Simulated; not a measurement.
# Levels of theory for the phonons of Mg (Im-3m, 1 atom in the cell), part 3 of 3

Wanted: the same phonon run on Mg (Im-3m, 1 atom in the cell) at several levels of theory.

DFT PBEsol, scalar-relativistic, plane waves, PAW (the session's first sound run).

So far, highest frequency on the path or at a solved wavevector (cm⁻¹): step 4 (phonons at this level, cutoff 420 eV, task phonons by linear response, PBEsol, PAW) 256; step 6 (phonons at this level, cutoff 420 eV, task phonons by linear response (run 2), LDA, PAW) 260; step 8 (phonons at this level, cutoff 500 eV, task phonons by finite displacements, r2SCAN+rVV10, PAW) 270.

This is not the structure that Mg takes at ambient pressure and room temperature (hexagonal, No. 194); it is a model or a phase of other conditions.

### Step 9. Relaxation at the next level, cutoff 500 eV, level r2SCAN, PAW

The meta-GGA r2SCAN uses the kinetic energy density and often gives cells nearer experiment than a GGA. The cell is relaxed at this level first, starting from the base cell; the level goes from PBEsol, PAW to r2SCAN, PAW, with a cutoff of 500 eV.

This step: DFT r2SCAN, scalar-relativistic, plane waves, PAW.

input.yaml reads:

```yaml
crystal:
  lattice:
    - [-1.7782484338, 1.7782484338, 1.7782484338]
    - [1.7782484338, -1.7782484338, 1.7782484338]
    - [1.7782484338, 1.7782484338, -1.7782484338]
  atoms:
    - { symbol: Mg, position: [0.0, 0.0, 0.0] }
kpoints:
  mp_grid: { grid: [16, 16, 16] }
hamiltonian:
  xc: r2scan
scf:
  occupations: { method: methfessel_paxton, width: 0.15 }
output:
  forces: true
  stress: true
  eigenvalues: true
relax:
  adjacent_minimum: "off"
  f_tol: 0.001
  max_steps: 60
  cell: { stress_tol: 0.01 }
```

Command:

```
$ dft run input.yaml --threads 4 --pin off --max-ram 7168MiB --backend cpu --events-out ev --progress --plain --runs-dir out
```

Numbers of over 12 decimals in the logs are rounded to 6 here.

Log:

```text
[...]
Crystal: 1 atoms, lattice volume = 22.492 Å³
Basis set: ecut = 500 eV, 603 PW (Γ), exchange–correlation on 96×96×96 points (64 copies of the dense FFT grid, shifted against one another)
Bands: 9, of which v1, the nominal top of the filled ones, is band 5 counted from 1 (4 counted from 0)
Symmetry: 48 space group operations
[...]
k-points: 145 of 4096
[...]
-0.000000       0.000000       0.005077
  P = ⅓ Tr σ = 0.0051 GPa (0.051 kbar)
--- Band table (eV; the first three rows and the last of 145) ---
[...]
--- Relaxed structure (2 steps of the walk, 2 accepted, 1 SCFs on fresh bases) ---
[...]
cell:  # Å, volume = 22.5042 Å³
    - [-1.778557, 1.778557, 1.778557]
    - [1.778557, -1.778557, 1.778557]
    - [1.778557, 1.778557, -1.778557]
  atoms:
    - { symbol: Mg, position: [0.0, 0.0, 0.0] }
[key lines of the parts left out:]
SCF converged after 4 iterations
Free energy (F): -1926.378561 eV
Fermi energy:    5.869861 eV
```

Run time: 2.7 s. Hardware: 4 threads of Arm Neoverse V2, shared host; peak memory 0.36 GiB.

Little changed from the start: no atom moved by 0.005 Å and no cell edge by 0.1 %.

The volume is 22.50 Å³/atom, +0.1 % against the base level.

### Step 10. Phonons at this level, cutoff 500 eV, task phonons by linear response

Phonons at this level's own cell.

input.yaml reads:

```yaml
crystal:
  lattice:
    - [-1.7785567203, 1.7785567203, 1.7785567203]
    - [1.7785567203, -1.7785567203, 1.7785567203]
    - [1.7785567203, 1.7785567203, -1.7785567203]
  atoms:
    - { symbol: Mg, position: [0.0, 0.0, 0.0] }
kpoints:
  mp_grid: { grid: [16, 16, 16] }
hamiltonian:
  xc: r2scan
scf:
  occupations: { method: methfessel_paxton, width: 0.15 }
output:
  eigenvalues: true
phonons:
  method: dfpt
  qmesh: [4, 4, 4]
  temperatures: { t_max: 1000, t_step: 50 }
  qpath:
    path:
      - [[0.0, 0.0, 0.0], [0.5, -0.5, 0.5], [0.0, 0.0, 0.5], [0.0, 0.0, 0.0], [0.25, 0.25, 0.25], [0.5, -0.5, 0.5]]
      - [[0.25, 0.25, 0.25], [0.0, 0.0, 0.5]]
    npoints: 10
```

Log:

```text
[...]
Crystal: 1 atoms, lattice volume = 22.504 Å³
Basis set: ecut = 500 eV, 603 PW (Γ), exchange–correlation on 120×120×120 points (125 copies of the dense FFT grid, shifted against one another)
Bands: 9, of which v1, the nominal top of the filled ones, is band 5 counted from 1 (4 counted from 0)
Symmetry: 48 space group operations
k-points: 349 of 4096 (irreducible under 8 space group operations, time reversal used)
[...]
k mesh reduced under 8 symmetry operations, with k and −k counted as one. Each operation leaves every solved perturbation unchanged. A smaller set is not considered because the functional reads the kinetic-energy density
  ASR residual: 4.314e-4 → 0.000e0 eV/Å²; symmetrization residual: 1.084e-19 eV/Å²
  ASR residual per site (eV/Å²): 4.31e-4
  Γ frequencies (cm⁻¹): 0.00 0.00 0.00
--- Phonons (arbitrary-q DFPT): 8 irreducible q on the 4×4×4 mesh ---
[...]
interpolated dispersion: 62 rows × 3 modes
[...]
[key lines of the parts left out:]
SCF converged after 6 iterations
Free energy (F): -1926.378587 eV
Fermi energy:    5.869864 eV
```

Run time: 4 min. Hardware: 4 threads; peak memory 2.3 GiB; 16 min of CPU time.

The highest frequency on the path or at a solved wavevector is 267.5 cm⁻¹, +11.7 cm⁻¹ against the base run, at a volume +0.1 % from the base. Acoustic zeros apart, the lowest mode solved is real, 18.7 cm⁻¹.

### Step 11. Side by side

Times are for 4 threads of Arm Neoverse V2, shared host. Results by setting:

```tsv
no.	level	highest frequency on the path or at a solved wavevector (cm⁻¹)	volume per atom (Å³)	lowest mode on the q mesh (acoustic modes at Γ apart) (cm⁻¹)	time	memory (GiB)
1	PBEsol, PAW	255.8	22.49	-31.51	55 s	1.8
2	LDA, PAW	260.1	21.59	-34.5	53 s	1.7
3	r2SCAN+rVV10, PAW	269.9	22.40	20.67	4.6 min	2.4
4	r2SCAN, PAW	267.5	22.50	18.67	4 min	2.3
```

The runs together. Table of phonon density of states by wavenumber; read off at these points; values in 1/cm⁻¹/cell:

```tsv
wavenumber (cm⁻¹)	PBEsol, PAW	LDA, PAW	r2SCAN+rVV10, PAW	r2SCAN, PAW
-32	2.0e-5	3.5e-4	-	-
-18	7.4e-4	7.1e-4	-	-
-2	8.4e-4	8.1e-4	-	-
12	0.00129	0.00122	8.0e-5	8.0e-5
28	0.00314	0.00309	0.00229	0.00255
38	0.0043	0.00421	0.00418	0.00418
52	0.00611	0.00602	0.00544	0.00551
68	0.00797	0.00757	0.00688	0.00698
82	0.00909	0.00886	0.00829	0.00838
98	0.0104	0.00992	0.00963	0.00972
112	0.0114	0.0112	0.0108	0.0109
128	0.00966	0.00949	0.0104	0.0103
142	0.0101	0.00975	0.00941	0.00945
158	0.0118	0.0114	0.0101	0.0102
172	0.0162	0.0149	0.0118	0.0122
182	0.0241	0.0215	0.0146	0.0153
188	0.0209	0.0236	0.0173	0.0185
198	0.0158	0.0161	0.0234	0.0223
212	0.0155	0.0148	0.0150	0.0150
228	0.0258	0.0198	0.0152	0.0158
238	0.0343	0.0311	0.0193	0.0216
242	0.0229	0.0327	0.0265	0.0312
258	1.0e-4	0.00502	0.0191	0.0151
```

### Step 12. The ladder

All rungs together, with their cost.

Cost is the CPU time of the rung's last relaxation and its phonon run, which differ in method or in what they compute, so the costs are not like for like. Ladder, by row:

```tsv
level	volume (Å³/atom)	gap on mesh (eV)	highest optical mode at Γ (cm⁻¹)	lowest solved mode, acoustic zeros apart (cm⁻¹)	highest frequency (cm⁻¹)	zero-point energy (eV/cell)	mean ε∞	core-minutes
PBEsol, PAW	22.49	0	–	-31.5	255.8	–	–	3.6
LDA, PAW	21.59	0	–	-34.5	260.1	–	–	3.5
r2SCAN+rVV10, PAW	22.4	0	–	20.7	269.9	0.03281	–	18.5
r2SCAN, PAW	22.5	0	–	18.7	267.5	0.03254	–	16.1
```

### Step 13. Results

| Property | Result |
| --- | --- |
| highest frequency on the path or at a solved wavevector, PBEsol, PAW | 256 cm⁻¹ |
| highest frequency on the path or at a solved wavevector, LDA, PAW | 260 cm⁻¹ |
| highest frequency on the path or at a solved wavevector, r2SCAN+rVV10, PAW | 270 cm⁻¹ |
| highest frequency on the path or at a solved wavevector, r2SCAN, PAW | 268 cm⁻¹ |

Across the rungs the highest frequency on the path or at a solved wavevector spans 256 cm⁻¹ (PBEsol, PAW) to 270 cm⁻¹ (r2SCAN+rVV10, PAW), a spread of 5.5 % of the base value, while the cell spans 21.59 (LDA, PAW) to 22.50 Å³/atom (r2SCAN, PAW). Whether the structure is stable hangs on the level: modes beyond 10i cm⁻¹ appear under PBEsol, PAW and LDA, PAW alone. The phonon runs cost from 3.4 min (LDA, PAW) to 18 min (r2SCAN+rVV10, PAW) of CPU time. The rungs differ in method, mesh or in what they compute (field response, Raman tensors), so these times are not like for like. With no gap, or one that is small against the smearing, the frequencies hang on the k mesh and the smearing, most of all near Kohn anomalies. A phonon run warned that its eigensolver left some bands unconverged in a pass. These are harmonic frequencies at zero temperature: anharmonic shifts, linewidths and thermal expansion are left out.

[Logs are printed without paths, hosts, clocks, repeated set-up lines and the standing remarks that a program may print on its own settings, such as how far it seeks lower states.]

[Hosts, paths, dates, database ids (printed as entryN), source tags and the programs' standing remarks are cut or masked in the printed files.]
